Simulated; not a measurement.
# Charge state 0 of V_Li (site 1) in Li5SbO5 (C2/m), part 2 of 2

How does the lattice of Li5SbO5 (C2/m) respond to V_Li (site 1) at charge 0, and which states lie at the filling edge? The model is a cell of 88 host atoms with 1 Li taken out.

Plane-wave PAW DFT, PBEsol and r2SCAN; relaxation and single points of a defect supercell.

So far: The structure; Geometry, PBEsol.

### Step 2. Geometry, PBEsol (continued)

Level of this step: plane-wave PAW DFT, PBEsol; relaxation of all atoms of a defect supercell.

Relaxation path:

```
step  energy less that of the first step (eV)  largest force component (eV/Å)
   1                                   0.0000                          2.9233
   2                                  -1.2196                          0.7321
   3                                  -1.4901                          0.1902
   4                                  -1.5620                          0.0997
   5                                  -1.5655                          0.0372
   6                                  -1.5662                          0.0122
   7                                  -1.5665                          0.0174
   8                                  -1.5668                          0.0227
   9                                  -1.5670                          0.0168
  10                                  -1.5670                          0.0168
  11                                  -1.5673                          0.0122
  12                                  -1.5677                          0.0242
  13                                  -1.5684                          0.0655
  14                                  -1.5693                          0.0482
  15                                  -1.5743                          0.0524
  16                                  -1.5742                          0.0320
  17                                  -1.5743                          0.0524
  18                                  -1.5742                          0.0320
  19                                  -1.5755                          0.0085
```

Relaxation steps 16, 18 were tried and not accepted.

The atoms that moved most (Å, from the sites as typed, ahead of the random displacement, the mean shift of all atoms taken out):

```
atom      dx      dy      dz  length
 O84   0.190   0.001   0.055   0.198
 O19   0.092   0.004  -0.163   0.187
 O41   0.035  -0.004   0.165   0.169
 O63  -0.033   0.004  -0.165   0.168
 O44   0.025   0.162   0.013   0.165
 O66   0.030  -0.153   0.008   0.156
 O52   0.007   0.001   0.154   0.154
 O30  -0.023  -0.002  -0.151   0.153
```

The largest force component ends at 0.0085 eV/Å, within the tolerance of 0.02 eV/Å. The energy fell by 1.58 eV, counted from the randomly displaced start.

The atoms nearest to the centre after the run:

```
atom  distance (Å)
 O73         2.108
 O86         2.187
 O66         2.214
 O44         2.215
 O84         2.387
Li25         2.532
Li47         2.547
Li38         2.564
Li60         2.599
```

### Step 3. Levels and charges at this geometry

Defect states can disperse in a cell of this size, so the energy is taken again at a 2×2×2 shifted mesh, on the relaxed structure. This run also reports how far each state near the gap is spread, and the spin density at the nuclei.

The sampling is now a 2×2×2 shifted mesh.

q0_M1.point/input.yaml

```yaml
crystal:
  checkpoint: "../q0_M1.relax.run"
  host: checkpoint
basis:
  ecutwfc: 420
  xc_grid: 2
hamiltonian:
  xc: pbesol
kpoints:
  mp_grid: { grid: [2, 2, 2], shift: [0.5, 0.5, 0.5] }
magnetization:
  spin_polarized: true
  initial_magnetization: 1
  spin_locking: { lock_magnetization: hard }
scf:
  occupations: { method: fermi_dirac, width: 0.01 }
  max_iter: 80
output:
  forces: true
  eigenvalues: true
  charged_corrections:
    epsilon: [3.28, 3.42, 3.24]
    static_epsilon: [[14.06, 0.0, 0.71], [0.0, 11.71, 0.0], [0.71, 0.0, 10.3]]
    defect_position: [0.655726, 0.655726, 0.569986]
  eigenstates: { localisation: true }
  populations: true
  efg: {}
checkpoint:
  read: "../q0_M1.relax.run"
  write: "../q0_M1.point.run"
  compress: false
  write_wavefunctions: false
  write_every: 100000
```

On the command line:

```console
$ dft run input.yaml --threads 4 --pin off --max-ram 7536MiB --backend cpu --events-out ev --progress --plain --runs-dir out
```

Numbers of over 12 decimals in the logs are rounded to 6 here.

The program printed:

```text
[...]
crystal.checkpoint: the structure is that of <dir>, a `relax` run, at its step 19: its result, under pbesol at a charge of 0 e; 87 atoms read, 0 with a starting moment; crystal.structure_sha256 for this input is
Sb: output.efg is read without spin–orbit coupling, which moves field gradients at and beside such atoms by some per cent and up to a factor of two; PAW files take it under magnetization.noncollinear and magnetization.spin_orbit
[...]
Crystal: 87 atoms, lattice volume = 855.080 Å³
Basis set: ecut = 420 eV, 16739 PW (Γ), exchange–correlation on 144×144×160 points (8 copies of the dense FFT grid, shifted against one another)
Bands: 326, of which v1, the nominal top of the filled ones, is band 239 counted from 1 (238 counted from 0)
Symmetry: 1 space group operations
[...]
k-points: 4 of 8 (time reversal used)
[...]
Stability of the state it starts from, as read at its close in the collinear treatment: not read negative (Ritz values of 1 − χ₀K, real part plus size of imaginary part, from 0.95 to 1.1, by its mixing steps under no symmetry); [...]
Starting moments: Σ|m| = 1 μB on 87 of 87 sites; this step starts from the density that it was given
[...]
iter 1 solved again at ethr=2.32e-5 eV; its pass at ethr=3.10e-3 eV (dr2=1.11e-1 eV) is discarded
SCF iter   1: F=—  HF=-81677.559599 eV  |F-HF|=—  |Δ(HF+E_count)|=         —  Δρ=3.06e-3 (↑4.41e-4 ↓3.06e-3)  dr2=1.10e-1  dr2_m=1.79e-2  M=1.000 μB ∫|m|=1.116 μB  β_m=0.30  ethr=2.32e-5  ⟨swp⟩=12.0  Hψ=21046  notcnv=0  defer=49
[...]
spin=Collinear: Kerker preconditioning applied to the charge; magnetization (m = ρ↑ − ρ↓) channel mixes plain (no charge-response kernel on spin).
SCF iter   2: F=—  HF=-81677.552237 eV  |F-HF|=—  |Δ(HF+E_count)|=   7.36e-3  Δρ=1.11e-3 (↑5.21e-4 ↓1.11e-3)  dr2=1.82e-2  dr2_m=3.04e-3  M=1.000 μB ∫|m|=1.110 μB  β_m=0.36  ethr=2.30e-5  ⟨swp⟩=2.5  Hψ=3169  notcnv=0  defer=212
[...]
SCF iter  21: F=-81677.548050 eV  HF=-81677.548050 eV  |F-HF|=2.56e-9  |Δ(HF+E_count)|=   1.44e-9  Δρ=4.24e-7 (↑1.47e-7 ↓4.24e-7)  dr2=4.38e-9  dr2_m=3.17e-10  M=1.000 μB ∫|m|=1.108 μB  ethr=3.86e-12  ⟨swp⟩=2.0  Hψ=4446  notcnv=0
SCF 1 converged in 21 iterations: F = -81677.548050 eV  dr2 = 4.38e-9
[...]
SCF converged after 21 iterations
[...]
Magnetization: 1.0000 μB (239.0000 up, 238.0000 down)
Absolute magnetization: 1.1081 μB (∫|ρ↑−ρ↓|, with the PAW one-centre terms)
[...]
Per-site moments (μB) at R_I (Å): [(-0.000110103, 0.796066), (2.358964104942038e-5, 0.796248), (0.000538032, 0.825111), [... 84 left out ...]
Free energy (F): -81677.548050 eV
[...]
Internal energy: -81677.539056 eV  (E = F + TS)
E sigma→0 (E₀):  -81677.543553 eV
Entropy (-TS):   -0.008995 eV (-0.103 meV/atom)
Fermi energy:    4.809886 (↑ 6.491322, ↓ 4.809886) eV
[...]
--- Forces (eV/Å), atoms counted from 1 ---
  atom   1  Li     0.01943009     0.00295825     0.01993922
  atom   2  Li     0.00078439     0.00032306     0.00059227
  [... 22 atoms left out ...]
  atom  25  Li     0.01411721    -0.00143911     0.01945862
  [... 12 atoms left out ...]
  atom  38  Li     0.03595007    -0.01777424    -0.01443678
  [... 5 atoms left out ...]
  atom  44  O      0.03062841    -0.01291701    -0.00108536
  [... 2 atoms left out ...]
  atom  47  Li     0.01810586     0.00206586     0.02211208
  [... 12 atoms left out ...]
  atom  60  Li     0.02921405     0.01953159    -0.02286546
  [... 5 atoms left out ...]
  atom  66  O      0.03769893     0.00877517    -0.00600180
  atom  67  Li     0.01128866    -0.00130528     0.01429105
  [... 5 atoms left out ...]
  atom  73  O     -0.03011330    -0.00309796     0.04009117
  [... 10 atoms left out ...]
  atom  84  O     -0.01132683     0.01118765     0.01506111
  [... 1 atom left out ...]
  atom  86  O     -0.08379614     0.00966092    -0.07382696
  [... 1 atom left out ...]
  max |Σ_I F_I| component: 3.03e-5 eV/Å
--- PAW observables at the nuclei: V_zz in 10²¹ V/m², potentials from the cell's mean, atoms counted from 1 ---
  [... 48 lines on atoms farther from the defect left out ...]
  atom  25  Li V_zz =    -0.134414   η = 0.2191   by run symmetry: allowed
            electrostatic potential = -169.427676 V   contact ρ = 93.051654 e/Å³   contact ρ_s (e/Å³): all electrons -0.002177, valence -0.002158
  [... 24 lines on atoms farther from the defect left out ...]
  atom  38  Li V_zz =    +0.071883   η = 0.7866   by run symmetry: allowed
[...]
atom  44  O  V_zz =    +8.141006   η = 0.2333   by run symmetry: allowed
[...]
atom  47  Li V_zz =    -0.098203   η = 0.9045   by run symmetry: allowed
[...]
atom  60  Li V_zz =    -0.156411   η = 0.2925   by run symmetry: allowed
[...]
atom  66  O  V_zz =    +8.072503   η = 0.1887   by run symmetry: allowed
[...]
atom  67  Li V_zz =    -0.154372   η = 0.2155   by run symmetry: allowed
[...]
atom  73  O  V_zz =    +7.699341   η = 0.0968   by run symmetry: allowed
[...]
atom  84  O  V_zz =   +10.506946   η = 0.1299   by run symmetry: allowed
[...]
atom  86  O  V_zz =    +7.294312   η = 0.3180   by run symmetry: allowed
[...]
--- Band table (eV; the first three rows and the last of 8) ---
[...]
[... further k-points left out ...]
--- Löwdin populations: 87 sites ---
  site symbol       q [e]    m [muB]
     0     Li      2.2586    -0.0006
     1     Li      2.2450    -0.0003
  [... 22 atoms left out ...]
    24     Li      2.2625    -0.0007
  [... 12 atoms left out ...]
    37     Li      2.2566    -0.0009
  [... 5 atoms left out ...]
    43      O      7.0467     0.0549
  [... 2 atoms left out ...]
    46     Li      2.2617    -0.0007
  [... 12 atoms left out ...]
    59     Li      2.2589    -0.0009
  [... 5 atoms left out ...]
    65      O      7.0401     0.0575
    66     Li      2.2571    -0.0007
  [... 5 atoms left out ...]
    72      O      7.0244     0.0765
  [... 10 atoms left out ...]
    83      O      6.9261     0.0705
  [... 1 atom left out ...]
    85      O      6.9960     0.1174
  [... 1 atom left out ...]
  spilling = 0.009389 (of n_electrons = 477.000000)
```

The job ended after 5.8 min (4 threads of Arm Neoverse V1, shared host; peak memory 5.6 GiB).

Under PBEsol at a 2×2×2 shifted mesh the largest force component on this structure is 0.09 eV/Å.

From eigenstates.tsv, first k-point; energies on the run's zero. The participation number counts the atoms that a state is spread over, of 87; bands count from 0.

```
spin  band  energy (eV)  occupation  participation  largest share on  share
down   232        4.698        1.00           16.4               O74   0.13
down   233        4.707        1.00           18.8               O30   0.10
down   234        4.749        1.00           13.0               O63   0.13
down   235        4.766        0.99           14.5               O84   0.13
down   236        4.782        0.94           32.3               O86   0.07
down   237        4.787        0.91           28.0               O41   0.07
down   238        4.914        0.00           14.3               O19   0.13
down   239        8.445        0.00           58.2               Sb6   0.04
down   240        8.812        0.00           45.1              Sb82   0.05
down   241        8.847        0.00           40.3               Sb6   0.06
down   242        9.121        0.00           40.5              Sb39   0.06
  up   233        4.681        1.00           21.1               O63   0.08
  up   234        4.702        1.00           26.3               O74   0.06
  up   235        4.709        1.00           27.0               O21   0.06
  up   236        4.732        1.00           38.9               O65   0.04
  up   237        4.757        1.00           23.6               O19   0.09
  up   238        4.762        1.00           25.0               O41   0.08
  up   239        8.432        0.00           58.9               Sb6   0.04
  up   240        8.794        0.00           48.1              Sb82   0.05
  up   241        8.833        0.00           42.7               Sb6   0.06
  up   242        9.101        0.00           41.7              Sb39   0.05
  up   243        9.971        0.00           26.1              Li13   0.09
```

Valence electrons by atom (Löwdin), nearest atoms first, with the excess over far atoms of the same element, which can also hold differences between inequivalent host sites (the log counts sites from 0):

```
atom  distance from the centre (Å)  electrons  excess
 O73                          2.11      7.024  -0.023
 O86                          2.19      6.996  -0.051
 O66                          2.21      7.040  -0.007
 O44                          2.22      7.047   0.000
 O84                          2.39      6.926  -0.121
Li25                          2.53      2.262   0.004
Li47                          2.55      2.262   0.003
Li38                          2.56      2.257  -0.002
```

The largest moments in the atoms' spheres: O86 0.10, O19 0.09, O9 0.08, O73 0.06, O84 0.06, O29 0.05 μB.

Contact couplings A = (2/3) μ0 ge μB gN μN ρs / (2S h), for each element's most abundant magnetic isotope:

```
atom  isotope  distance from the centre (Å)  contact spin density (e/Å³)  A (MHz)
Sb82    121Sb                          2.84                       -0.478    -76.3
Sb39    121Sb                          2.98                       -0.287    -45.9
Sb61    121Sb                          2.98                       -0.265    -42.3
Sb72    121Sb                          6.32                       -0.205    -32.7
Sb17    121Sb                          4.93                       -0.122    -19.5
Sb50    121Sb                          5.13                      -0.0660    -10.5
Sb28    121Sb                          5.14                      -0.0568     -9.1
 Sb6    121Sb                          6.91                      -0.0367     -5.8
 O86      17O                          2.19                       0.0326     -2.9
 O19      17O                          4.67                       0.0318     -2.9
```

### Step 4. Levels and charges at this geometry, r2SCAN

r2SCAN on the same structure is run to see how far the result rests on the functional, though not on the errors that semilocal functionals share; the sampling changes too, to one point at (¼, ¼, ¼), so differences hold both changes. This run also reports how far each state near the gap is spread, and the spin density at the nuclei.

The sampling is now one point at (¼, ¼, ¼).

q0_M1.r2scan/input.yaml, as its differences from q0_M1.point/input.yaml of step 3:

```diff
@@ -4,8 +4,8 @@
 basis:
-  ecutwfc: 420
+  ecutwfc: 500
   xc_grid: 2
 hamiltonian:
-  xc: pbesol
+  xc: r2scan
 kpoints:
-  mp_grid: { grid: [2, 2, 2], shift: [0.5, 0.5, 0.5] }
+  mp_grid: { grid: [1, 1, 1], shift: [0.25, 0.25, 0.25] }
 magnetization:
@@ -28,4 +28,3 @@
 checkpoint:
-  read: "../q0_M1.relax.run"
-  write: "../q0_M1.point.run"
+  write: "../q0_M1.r2scan.run"
   compress: false
```

The program printed:

```text
[...]
Warning: This run holds its total moment fixed (magnetization.spin_locking.lock_magnetization: hard) and mixes its density by anderson or broyden (scf.mixing.algorithm, typed or taken by auto). [...]
[...]
Crystal: 87 atoms, lattice volume = 855.080 Å³
Basis set: ecut = 500 eV, 21709 PW (Γ), exchange–correlation on 160×160×180 points (8 copies of the dense FFT grid, shifted against one another)
Bands: 326, of which v1, the nominal top of the filled ones, is band 239 counted from 1 (238 counted from 0)
Symmetry: 1 space group operations
[...]
k-points: 1
[...]
Starting moments: Σ|m| = 1 μB on 87 of 87 sites
[...]
atom  86  O  V_zz =    +6.704956   η = 0.7076   by run symmetry: allowed
[...]
--- Band table (eV) ---
[...]
--- Löwdin populations: 87 sites ---
  site symbol       q [e]    m [muB]
     0     Li      2.2414    -0.0005
     1     Li      2.2322    -0.0003
[...]
24     Li      2.2457    -0.0007
[...]
37     Li      2.2397    -0.0012
[...]
43      O      7.0847     0.0727
[...]
46     Li      2.2450    -0.0008
  [... 12 atoms left out ...]
    59     Li      2.2427    -0.0014
  [... 5 atoms left out ...]
    65      O      7.0768     0.0779
    66     Li      2.2406    -0.0008
  [... 5 atoms left out ...]
    72      O      7.0709     0.0790
  [... 10 atoms left out ...]
    83      O      6.9740     0.0770
  [... 1 atom left out ...]
    85      O      7.0317     0.1449
  [... 1 atom left out ...]
  spilling = 0.008957 (of n_electrons = 477.000000)
[key lines of the parts left out:]
SCF converged after 23 iterations
Magnetization: 1.0000 μB (239.0000 up, 238.0000 down)
Free energy (F): -82807.136786 eV
Fermi energy:    4.562671 (↑ 6.629366, ↓ 4.562598) eV
```

Wall time 3 min (4 threads); peak memory 4 GiB; 12 min of CPU time.

Under r2SCAN at one point at (¼, ¼, ¼) the largest force component on this structure is 0.23 eV/Å, so it isn't at rest in these settings.

Under r2SCAN at one point at (¼, ¼, ¼), the highest filled state is spin down, spread over 31 of 87 atoms, and the lowest empty one, 0.12 eV above it, is spin down, spread over 16 of 87 atoms.

The largest moments in the atoms' spheres: O86 0.12, O19 0.11, O9 0.10, O29 0.08, O51 0.07, O84 0.07 μB.

Isotropic hyperfine couplings from the contact spin densities (Fermi contact term with core polarisation, no dipolar part), the largest:

```
atom  isotope  distance from the centre (Å)  contact spin density (e/Å³)  A (MHz)
Sb82    121Sb                          2.84                       -0.537    -85.6
Sb39    121Sb                          2.98                       -0.324    -51.7
Sb61    121Sb                          2.98                       -0.294    -46.9
Sb72    121Sb                          6.32                       -0.279    -44.5
Sb17    121Sb                          4.93                      -0.0885    -14.1
```

From the caveats of place-levels on the PBEsol run of this state at a 2×2×2 shifted mesh, each cut to its opening words:

- charge 0 (1 μB): its displacements don't fall off away from the defect: farther atoms stand 0.065 Å off the host's places

### Step 5. Results

```json
{"charge": "0", "total moment": "1.00 μB, locked in the input", "energy gained in the first finished relaxation of this state as set up": "1.58 eV, from the randomly displaced start", "largest displacement from the ideal sites (PBEsol)": "0.20 Å", "atoms nearest to the centre (PBEsol)": "O 2.11, O 2.19, O 2.21, O 2.22, O 2.39, Li 2.53, Li 2.55, Li 2.56 Å", "states at the filling edge (PBEsol, 2×2×2 shifted mesh)": "filled in part", "largest moment in an atom's sphere (PBEsol, 2×2×2 shifted mesh)": "0.10 μB on O86; 1 other comes within a tenth of that", "highest filled state at the first k-point (r2SCAN, one point at (¼, ¼, ¼))": "spin down, spread over 31 of 87 atoms", "lowest empty state at the first k-point (r2SCAN, one point at (¼, ¼, ¼))": "0.12 eV above it, spin down, spread over 16 of 87 atoms", "largest moment in an atom's sphere (r2SCAN, one point at (¼, ¼, ¼))": "0.12 μB on O86"}
```

**Reading.** At charge 0 the cell relaxes by 1.58 eV from its start (a figure that depends in part on that start) in its first finished relaxation; after the last one (PBEsol) atoms stand up to 0.20 Å from the ideal sites; at the first k-point (r2SCAN, one point at (¼, ¼, ¼)) the highest filled state is spread over 31 of 87 atoms and the lowest empty one lies 0.12 eV above it. place-levels (PBEsol) holds charge 0 at 1 μB, and puts (+1/0) at 0.00 eV (with band filling) and (0/−1) at 0.13 eV above the valence top, with a gap of 3.13 eV. The energy fell by 1.575 eV from the randomly displaced start; against the sites as typed, O84 ends farthest off, by 0.20 Å, once the mean shift is taken out. Under PBEsol at a 2×2×2 shifted mesh, some levels at the filling edge are filled in part, under a smearing of 0.01 eV. Keep in mind (PBEsol results): the images are only 8.1 Å apart; PBEsol makes the gap too small and tends to spread out bound carriers; spin–orbit coupling, which can matter with heavy atoms, is left out.

[Logs are printed without paths, hosts, clocks, repeated set-up lines and the standing remarks that a program may print on its own settings, such as how far it seeks lower states.]

[Hosts, paths, dates, database ids (printed as entryN), source tags and the programs' standing remarks are cut or masked in the printed files.]

[A defect's name tells the site on which it was built; relaxed atoms can leave that site.]

[For some hosts the program warned that the k-mesh of the response run may be too coarse for force constants and the static dielectric constant; such warnings are not shown here.]
